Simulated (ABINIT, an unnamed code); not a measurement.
# PbI2 (P-3m1): bands and cutoff in G0W0 with ABINIT, part 2 of 2

Wanted: a converged G0W0 gap of PbI2 (P-3m1), or an estimate of the limit.

ABINIT 10.8.3; PBE and many-body steps on it, plane waves. Known limits of the many-body steps: not at the basis limit; no spin-orbit coupling; coarse k mesh.

So far. Step 3 (Screening, 3×3×2 mesh, 61 bands, screening to 62.6 eV): Local fields lower ε∞ by 18 %. On a Γ-centred mesh this coarse the value itself is usually too large, while a short band sum pulls it down. Step 4 (61 bands, 62.6 eV): The gap on the mesh goes from 2.23 eV to 2.92 eV, a correction of +0.68 eV.

### 6. 119 bands, 114.3 eV

This step: G0W0 on PBE, plane waves, norm-conserving pseudopotentials.

The input, run.abi:

```
acell 3*1.0 Angstrom
rprim 
  4.554999999978 0.000000000005 0.000000000000
  -2.277499999993 3.944745714217 0.000000000000
  0.000000000000 0.000000000000 6.977000000000
ntypat 2
znucl 82 53
natom 3
typat 1 2 2
xred 
  0.000000000000 0.000000000000 0.000000000000
  0.333333333333 0.666666666667 0.265000000000
  0.666666666667 0.333333333333 0.735000000000
pp_dirpath "pseudos"
pseudos "Pb.upf, I.upf"
ecut 34
ngkpt 3 3 2
nshiftk 1
shiftk 0 0 0
kptopt 1
chksymbreak 0
istwfk *1
occopt 1
irdwfk 1
optdriver 4
nband 119
gwcalctyp 0
ecutsigx 34
symsigma 1
nkptgw 2
kptgw 
  0.0000000000 0.0000000000 0.5000000000
  0.0000000000 0.0000000000 0.0000000000
bdgw 
  34 39
  34 39
ecuteps 4.2
irdscr 1
ppmodel 1
indata_prefix "in"
outdata_prefix "out"
tmpdata_prefix "tmp"
```

The run is started by

```console
OMP_NUM_THREADS=1 mpirun -n 4 abinit run.abi > log
```

Numbers of over 12 decimals in the logs are rounded to 6 here.

Log:

```text
.Version 10.8.3 of ABINIT. v10.8.2 released Aug 2026.

 Symmetries : space group P-3 m 1 (#164); Bravais hP (primitive hexag.)
[... echo of the input left out ...]
== DATASET  1 ==================================================================
-   mpi_nproc: 4, omp_nthreads: 1 (-1 if OMP is not activated)

--- !DatasetInfo
iteration_state: {dtset: 1, }
dimensions: {natom: 3, nkpt: 6, mband: 119, nsppol: 1, nspinor: 1, nspden: 1, mpw: 8051, }
cutoff_energies: {ecut:  34.0, pawecutdg:  -1.0, }
electrons: {nelect:   7.20000000E+01, charge:   0.00000000E+00, occopt:   1.00000000E+00, tsmear:   1.00000000E-02, }

 SIGMA: Calculation of the GW corrections

 Based on a program developped by R.W. Godby, V. Olevano, G. Onida, and L. Reining.
 Incorporated in ABINIT by V. Olevano, G.-M. Rignanese, and M. Torrent.
.Using double precision arithmetic ; gwpc =  8

[... cell and pseudopotentials left out ...]
--------------------------------------------------------------------------------

 ==== K-mesh for the wavefunctions ====
 Number of points in the irreducible wedge :     6
[... list of points left out ...]
 Together with 12 symmetry operations and time-reversal symmetry
 yields    18 points in the full Brillouin Zone.

 ==== Q-mesh for screening function ====
 Number of points in the irreducible wedge :     6
[... list of points left out ...]
 Together with 12 symmetry operations and time-reversal symmetry
 yields    18 points in the full Brillouin Zone.

 vcoul_init : cutoff-mode = AUXILIARY_FUNCTION
 q-points for optical limit:   1
     1)      0.000010    0.000020    0.000030
 setmesh: FFT mesh size selected  =    40x   40x   72
          total number of points  =       115200

 Number of electrons calculated from density =   72.0000; Expected =   72.0000
[...]
number of omega for Sigma on real axis              0
 max omega for Sigma on real axis  [eV]           0.00
 zcut for avoiding poles [eV]                     0.10

 EPSILON^-1 parameters (SCR file):
 dimension of the eps^-1 matrix on file            313
 dimension of the eps^-1 matrix used               313
 number of plane-waves for wavefunctions          8051
 number of bands                                   119
 number of q-points in IBZ                           6
 number of frequencies                               2
 number of real frequencies                          1
 number of imag frequencies                          1

 matrix elements of self-energy operator (all in [eV])

 Perturbative Calculation

--- !SelfEnergy_ee
iteration_state: {dtset: 1, }
kpoint     : [   0.000,    0.000,    0.500, ]
spin       : 1
KS_gap     :    2.233
QP_gap     :    2.990
Delta_QP_KS:    0.757
data: !SigmaeeData |
     Band     E0 <VxcDFT>   SigX SigC(E0)      Z dSigC/dE  Sig(E)    E-E0       E
       34   3.210 -13.620 -16.287   2.190   0.798  -0.253 -14.000  -0.380   2.830
       35   3.210 -13.620 -16.287   2.190   0.798  -0.253 -14.000  -0.380   2.830
       36   3.967 -13.940 -15.801   1.632   0.805  -0.242 -14.124  -0.184   3.783
[...]
--- !SelfEnergy_ee
iteration_state: {dtset: 1, }
kpoint     : [   0.000,    0.000,    0.000, ]
spin       : 1
KS_gap     :    3.191
QP_gap     :    4.107
Delta_QP_KS:    0.916
data: !SigmaeeData |
     Band     E0 <VxcDFT>   SigX SigC(E0)      Z dSigC/dE  Sig(E)    E-E0       E
[...]
38   7.345 -11.219  -7.298  -2.957   0.819  -0.221 -10.430   0.789   8.134
       39   7.345 -11.219  -7.298  -2.957   0.819  -0.221 -10.430   0.789   8.134

== END DATASET(S) ==============================================================
================================================================================

 -outvars: echo values of variables after computation  --------
           etotal      0.0000000000E+00
            nband         119
             nkpt           6
          spgroup         164
 [... the other variables as echoed above ...]

 Calculation completed.
```

Numbers from this step:

| Property | Result |
| --- | --- |
| G0W0 gap on the points computed | 2.990 eV |
| starting gap on the mesh | 2.233 eV |
| k of the valence top | 0, 0, 0.5 |
| k of the conduction bottom | 0, 0, 0.5 |
| Z at the valence top | 0.805 |
| Z at the conduction bottom | 0.827 |
| least direct G0W0 gap on the computed points | 2.990 eV |

Against G0W0 in ABINIT (3×3×2 mesh, 61 bands, screening to 62.6 eV, Godby-Needs plasmon pole), the gap moves by +0.073 eV.

### 7. Screening, 3×3×2 mesh, 239 bands, screening to 176.9 eV

This step: RPA screening on PBE, plane waves, norm-conserving pseudopotentials.

Edit run.abi of step 6 so:

```diff
@@ -24,17 +24,8 @@
 irdwfk 1
-optdriver 4
-nband 119
-gwcalctyp 0
-ecutsigx 34
-symsigma 1
-nkptgw 2
-kptgw 
-  0.0000000000 0.0000000000 0.5000000000
-  0.0000000000 0.0000000000 0.0000000000
-bdgw 
-  34 39
-  34 39
-ecuteps 4.2
-irdscr 1
-ppmodel 1
+optdriver 3
+nband 239
+ecuteps 6.5
+inclvkb 2
+awtr 1
+symchi 1
 indata_prefix "in"
```

Log:

```text
.Version 10.8.3 of ABINIT. v10.8.2 released Aug 2026.

 Symmetries : space group P-3 m 1 (#164); Bravais hP (primitive hexag.)
[... echo of the input left out ...]
== DATASET  1 ==================================================================
-   mpi_nproc: 4, omp_nthreads: 1 (-1 if OMP is not activated)

--- !DatasetInfo
iteration_state: {dtset: 1, }
dimensions: {natom: 3, nkpt: 6, mband: 239, nsppol: 1, nspinor: 1, nspden: 1, mpw: 8051, }
cutoff_energies: {ecut:  34.0, pawecutdg:  -1.0, }
[...]
--------------------------------------------------------------------------------
[... chi0 elements left out ...]
 For q-point:  0.000010 0.000020 0.000030
  dielectric constant =   6.0816
  dielectric constant without local fields =   7.5518

  Average fulfillment of the sum rule on Im[epsilon] for q-point    1 :     69.25  [%]
[... wings left out ...]
  q-point number  2        q = ( 0.333333, 0.000000, 0.000000) [r.l.u.]
--------------------------------------------------------------------------------
[... chi0 elements left out ...]
  Average fulfillment of the sum rule on Im[epsilon] for q-point    2 :     73.49  [%]

 [... 4 further q-points ...]
```

This step gave:

* ε∞ with local fields, on this mesh, along the program's q direction: 6.082
* the same without local fields: 7.552
* plasma frequency: 28.14 eV
* plane waves in the screening matrix: 651

### 8. 239 bands, 176.9 eV

This step: G0W0 on PBE, plane waves, norm-conserving pseudopotentials.

Edit run.abi of step 7 so:

```diff
@@ -24,8 +24,17 @@
 irdwfk 1
-optdriver 3
+optdriver 4
 nband 239
+gwcalctyp 0
+ecutsigx 34
+symsigma 1
+nkptgw 2
+kptgw 
+  0.0000000000 0.0000000000 0.5000000000
+  0.0000000000 0.0000000000 0.0000000000
+bdgw 
+  34 39
+  34 39
 ecuteps 6.5
-inclvkb 2
-awtr 1
-symchi 1
+irdscr 1
+ppmodel 1
 indata_prefix "in"
```

Log:

```text
.Version 10.8.3 of ABINIT. v10.8.2 released Aug 2026.

 Symmetries : space group P-3 m 1 (#164); Bravais hP (primitive hexag.)
[... echo of the input left out ...]
== DATASET  1 ==================================================================
-   mpi_nproc: 4, omp_nthreads: 1 (-1 if OMP is not activated)

--- !DatasetInfo
iteration_state: {dtset: 1, }
dimensions: {natom: 3, nkpt: 6, mband: 239, nsppol: 1, nspinor: 1, nspden: 1, mpw: 8051, }
cutoff_energies: {ecut:  34.0, pawecutdg:  -1.0, }
[...]
Band     E0 <VxcDFT>   SigX SigC(E0)      Z dSigC/dE  Sig(E)    E-E0       E
[...]
38   7.345 -11.219  -7.298  -3.360   0.817  -0.225 -10.761   0.457   7.803
       39   7.345 -11.219  -7.298  -3.360   0.817  -0.225 -10.761   0.457   7.803

== END DATASET(S) ==============================================================
================================================================================

 -outvars: echo values of variables after computation  --------
           etotal      0.0000000000E+00
            nband         239
             nkpt           6
          spgroup         164
 [... the other variables as echoed above ...]

 Calculation completed.
```

This step gave:

```yaml
g0w0_gap_on_the_points_computed: 3.074 eV
starting_gap_on_the_mesh: 2.233 eV
k_of_the_valence_top: 0, 0, 0.5
k_of_the_conduction_bottom: 0, 0, 0.5
least_direct_g0w0_gap_on_the_computed_points: 3.074 eV
```

Against G0W0 in ABINIT (3×3×2 mesh, 119 bands, screening to 114.3 eV, Godby-Needs plasmon pole), the gap moves by +0.084 eV.

### 9. Side by side

```tsv
run	mesh	bands	screening cutoff (eV)	DFT gap (eV)	gap on the mesh (eV)	direct (eV)	ε∞ used
61 bands, 62.6 eV	3×3×2	61	62.6	2.233	2.917	2.917	6.06
119 bands, 114.3 eV	3×3×2	119	114.3	2.233	2.990	2.990	6.08
239 bands, 176.9 eV	3×3×2	239	176.9	2.233	3.074	3.074	6.08
```

### 10. Outcome

```yaml
61_bands_62p6_ev: 2.917 eV
119_bands_114p3_ev: 2.990 eV
239_bands_176p9_ev: 3.074 eV
known_limits: not at the basis limit; no spin-orbit coupling; coarse k mesh
```

**Reading.** From the first rung to the last the gap moves by +0.16 eV. The steps are not yet shrinking, so no limit is drawn. In the G0W0 runs levels were corrected at 2 k points alone, so a gap called «on the mesh» is the least over those, and an edge elsewhere would be missed. The 3×3×2 mesh is coarse for this cell, which bears on the long-range parts of exchange and screening. Where an edge is built on 6p states of lead, bismuth or thallium, scalar-relativistic gaps usually stand too wide, by a few tenths to over one eV. The many-body steps are scalar-relativistic: spin-orbit coupling is not in them.

[Paths, hosts, dates, memory and timing lines, banners, echoed tables and standing remarks are left out of the program output.]

[Logs are printed without paths, hosts, clocks, repeated set-up lines and the standing remarks that a program may print on its own settings, such as how far it seeks lower states.]

[Runs of the session that timed out or met a known fault of the program may be left out.]

[Hosts, paths, dates, database ids (printed as entryN), source tags and the programs' standing remarks are cut or masked in the printed files.]

[G0W0 gaps are taken among the corrected bands and points alone; a level outside them can change the order at an edge.]

[Where the unnamed code stands beside ABINIT at settings called matched, ABINIT's density can come from a denser mesh and the files from another edition; pairs whose starting gaps differed by over 0.03 eV were left out, so agreement reads better than it is.]
